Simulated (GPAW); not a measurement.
# Cost against accuracy in the optics of AlN

Aim: to see which settings the spectrum of AlN depends on, and what each costs. The cell comes from an older database entry, whose edges can differ from later determinations, mostly by under a per cent.

Program: GPAW 26.7.0. Level of theory: DFT, PBE, plane-wave PAW (GPAW data sets), scalar-relativistic, RPA, optical limit. Results are calculated unless marked as measured.

Most raw output is cut from this account.

The database entry behind the starting cell differs from later determinations by our own check (inner coordinate u about 0.002 short), so it need not match the best structure at ambient conditions.

### 1. The structure

Symmetry: P6_3mc, No. 186, hexagonal system. The conventional cell has a = 3.113 Å, b = 3.113 Å, c = 4.981 Å, α = 90.00°, β = 90.00°, γ = 120.00°. Al has 4 N at 1.89 Å nearest. N has 4 Al at 1.89 Å nearest. Farther neighbours and most contacts between anions are not listed.

### 2. Ground state

The self-consistent density comes first; it also tells whether there is a gap, which decides the occupations and the need for a Drude term.

This step: DFT, PBE, plane-wave PAW (GPAW data sets), scalar-relativistic, ground state (GPAW 26.7.0).

Input file gs.py:

```python
from ase import Atoms
from ase.dft.bandgap import bandgap
from gpaw import GPAW, PW, FermiDirac

atoms = Atoms(['Al', 'Al', 'N', 'N'],
              cell=[[3.113000000011, 0.000000000000, 0.000000000000],
                    [-1.556500000006, 2.695937081990, 0.000000000000],
                    [0.000000000000, 0.000000000000, 4.981000000000]],
              scaled_positions=[[0.666666666667, 0.333333333333, 0.500000000000],
                                [0.333333333333, 0.666666666667, 0.000000000000],
                                [0.666666666667, 0.333333333333, 0.880000000000],
                                [0.333333333333, 0.666666666667, 0.380000000000]],
              pbc=[True, True, True])
atoms.calc = GPAW(mode=PW(500), xc='PBE', kpts={'size': (8, 8, 5), 'gamma': True},
                  occupations=FermiDirac(0.05), maxiter=150, txt='gs.txt')
print('energy (eV)', atoms.get_potential_energy())
print('Fermi level (eV)', atoms.calc.get_fermi_level())
print('valence electrons', atoms.calc.get_number_of_electrons())
print('gap (eV)', bandgap(atoms.calc, output=None)[0])
print('direct gap (eV)', bandgap(atoms.calc, direct=True, output=None)[0])
atoms.calc.write('gs.gpw')
```

The run is started by

```sh
$ OMP_NUM_THREADS=1 python gs.py
```

Wall time 9.9 s (1 thread of Arm Neoverse V2, shared host); peak memory 0.15 GiB.

Read-outs, printed or worked out from the files:

```
energy                 : -28.52 eV
Fermi energy           : 7.090 eV
gap on the k-mesh      : 4.135 eV
direct gap on the mesh : 4.135 eV
electrons              : 16
```

There is a gap, 4.14 eV on this mesh (points off the mesh can give less), so no carriers' term is needed.

### 3. Bands for the response

The response needs many more empty bands than the density does.

This step: DFT, PBE, plane-wave PAW (GPAW data sets), scalar-relativistic, bands at fixed density (GPAW 26.7.0).

Input file nscf.py:

```python
from ase.dft.bandgap import bandgap
from gpaw import GPAW, FermiDirac

calc = GPAW('gs.gpw').fixed_density(kpts={'size': (12, 12, 7), 'gamma': True}, nbands=36, convergence={'bands': 30},
                                    occupations=FermiDirac(0.001), txt='nscf.txt')
print('gap (eV)', bandgap(calc, output=None)[0])
print('direct gap (eV)', bandgap(calc, direct=True, output=None)[0])
print('top band over the Fermi level (eV)', min(calc.get_eigenvalues(kpt=k)[29] for k in range(len(calc.get_ibz_k_points()))) - calc.get_fermi_level())
calc.write('full.gpw', mode='all')
```

The run is started by

```sh
$ OMP_NUM_THREADS=1 python nscf.py
```

It took 78 s on 1 thread; peak memory 0.24 GiB.

### 4. Dielectric function, RPA

Local fields let the induced charge screen the field inside the cell, which as a rule lowers ε, most along directions where the density is uneven.

This step: DFT, PBE, plane-wave PAW (GPAW data sets), scalar-relativistic, RPA, optical limit (GPAW 26.7.0).

Input file df.py:

```python
from gpaw.response.df import DielectricFunction

df = DielectricFunction('full.gpw', frequencies={'type': 'nonlinear', 'domega0': 0.03, 'omega2': 8},
                        ecut=60,
                        eta=0.2,
                        nbands=30,
                        txt='df.txt')
for direction in ['x', 'z']:
    df.get_dielectric_function(xc='RPA', direction=direction, filename=f'df_{direction}.csv')
```

The run is started by

```sh
$ OMP_NUM_THREADS=1 python df.py
```

The job ended after 9.8 s (1 thread; peak memory 0.23 GiB).

Numbers from this step:

```
electronic dielectric constant ε∞, mean over x, y and z (by symmetry where fewer were run) : 4.350
main peak of Im epsilon, first axis                                                        : 7.933 eV
```

The Im ε has structure finer than the step of the table below, so its rows give means over 1 eV, whole bins alone (the curve runs from 0 to 21.9 eV). Peaks (eV: height): E ∥ x 7.9: 7.66; E ∥ z 6.8: 8.01, 9.7: 5.18, 11.9: 4.69.

Values under the direct gap are tails of Lorentzian lines. Im ε against photon energy; means over each step:

| photon energy (eV) | E ∥ x | E ∥ z |
| --- | --- | --- |
| 1 | 0.0193 | 0.0225 |
| 2 | 0.0441 | 0.0519 |
| 3 | 0.0872 | 0.106 |
| 4 | 0.263 | 0.368 |
| 5 | 1.01 | 1.22 |
| 6 | 2.62 | 4.06 |
| 7 | 5.73 | 7.55 |
| 8 | 6.81 | 5.14 |
| 9 | 4.92 | 4.05 |
| 10 | 3.68 | 4.57 |
| 11 | 3.72 | 3.44 |
| 12 | 3.93 | 4.33 |
| 13 | 3.97 | 3.87 |
| 14 | 3.26 | 2.78 |
| 15 | 2.40 | 2.24 |
| 16 | 1.58 | 1.63 |
| 17 | 1.21 | 1.17 |
| 18 | 0.725 | 0.668 |
| 19 | 0.533 | 0.555 |
| 20 | 0.442 | 0.468 |
| 21 | 0.360 | 0.443 |

### 5. ALDA kernel

The adiabatic LDA kernel adds short-range exchange and correlation to the response; in crystals it binds no excitons.

This step: DFT, PBE, plane-wave PAW (GPAW data sets), scalar-relativistic, linear-response TDDFT with the ALDA kernel, optical limit (GPAW 26.7.0).

Changes to df.py since step 4:

```diff
@@ -8,2 +8,2 @@
 for direction in ['x', 'z']:
-    df.get_dielectric_function(xc='RPA', direction=direction, filename=f'df_{direction}.csv')
+    df.get_dielectric_function(xc='ALDA', direction=direction, filename=f'df_{direction}.csv')
```

The run is started by

```sh
$ OMP_NUM_THREADS=1 python df.py
```

It took 12 s on 1 thread; peak memory 0.41 GiB.

Read-outs, printed or worked out from the files:

* electronic dielectric constant ε∞, mean over x, y and z (by symmetry where fewer were run): 4.457
* main peak of Im epsilon, first axis: 7.917 eV

The runs together, line E ∥ x. The Im ε, E ∥ x by photon energy; read off at these points:

| photon energy (eV) | base run | ALDA kernel |
| --- | --- | --- |
| 0.00 | 0 | 0 |
| 0.50 | 0.00929 | 0.00965 |
| 1.00 | 0.0191 | 0.0199 |
| 1.50 | 0.0302 | 0.0314 |
| 2.00 | 0.0435 | 0.0452 |
| 2.50 | 0.0606 | 0.0630 |
| 3.00 | 0.0847 | 0.0880 |
| 3.50 | 0.124 | 0.129 |
| 4.00 | 0.221 | 0.228 |
| 4.50 | 0.514 | 0.526 |
| 5.00 | 1.08 | 1.10 |
| 5.50 | 1.33 | 1.37 |
| 6.00 | 2.56 | 2.66 |
| 6.50 | 4.40 | 4.68 |
| 7.00 | 5.82 | 6.29 |
| 7.50 | 6.67 | 7.03 |
| 7.91 | 7.66 | 7.87 |
| 8.00 | 7.55 | 7.71 |
| 8.50 | 6.00 | 6.11 |
| 9.00 | 4.74 | 4.69 |
| 9.50 | 3.91 | 3.93 |
| 10.00 | 3.66 | 3.81 |
| 10.50 | 3.67 | 3.96 |
| 11.00 | 3.83 | 4.20 |
| 11.50 | 3.52 | 3.85 |
| 12.00 | 3.96 | 4.29 |
| 12.50 | 4.19 | 4.46 |
| 13.00 | 4.11 | 4.29 |
| 13.50 | 3.55 | 3.64 |
| 14.00 | 3.36 | 3.33 |
| 14.50 | 2.76 | 2.68 |
| 15.00 | 2.47 | 2.32 |
| 15.50 | 1.85 | 1.75 |
| 16.00 | 1.59 | 1.48 |
| 16.50 | 1.35 | 1.28 |
| 17.00 | 1.22 | 1.14 |
| 17.50 | 0.956 | 0.879 |
| 18.00 | 0.704 | 0.654 |
| 18.50 | 0.598 | 0.564 |
| 19.00 | 0.531 | 0.505 |
| 19.50 | 0.504 | 0.483 |
| 20.00 | 0.430 | 0.408 |
| 20.50 | 0.378 | 0.361 |
| 21.00 | 0.361 | 0.346 |
| 21.50 | 0.330 | 0.318 |

ε∞ goes from 4.35 to 4.46 and the main peak goes from 7.93 to 7.92 eV, at about the same cost with the bands' step included (this step alone took 12 s, against 9.8 s).

### 6. Outcome

- electronic dielectric constant ε∞, mean over x, y and z (by symmetry where fewer were run) (RPA): 4.35
- main peak of Im epsilon, first axis: 7.93 eV

In words: ε∞ moves in “ALDA kernel” (+2 %). On the mesh the gap is 4.14 eV and the least direct gap 4.14 eV. In the base spectrum excitons and phonon-assisted transitions are missing; PBE gaps are as a rule too small, which pulls the onset down and ε∞ up. The sum runs over mesh points, so small or evenly spaced maxima can still be ripples of the mesh. Besides steps told in other documents, this task had 1 run with a known fault of program or setting; those not told in a step above aren't shown.

[Machine, clock and banner lines and Python warnings are left out of the logs.]

[Logs are printed without paths, hosts, clocks, repeated set-up lines and the standing remarks that a program may print on its own settings, such as how far it seeks lower states.]

[Hosts, paths, dates, database ids (printed as entryN), source tags and the programs' standing remarks are cut or masked in the printed files.]
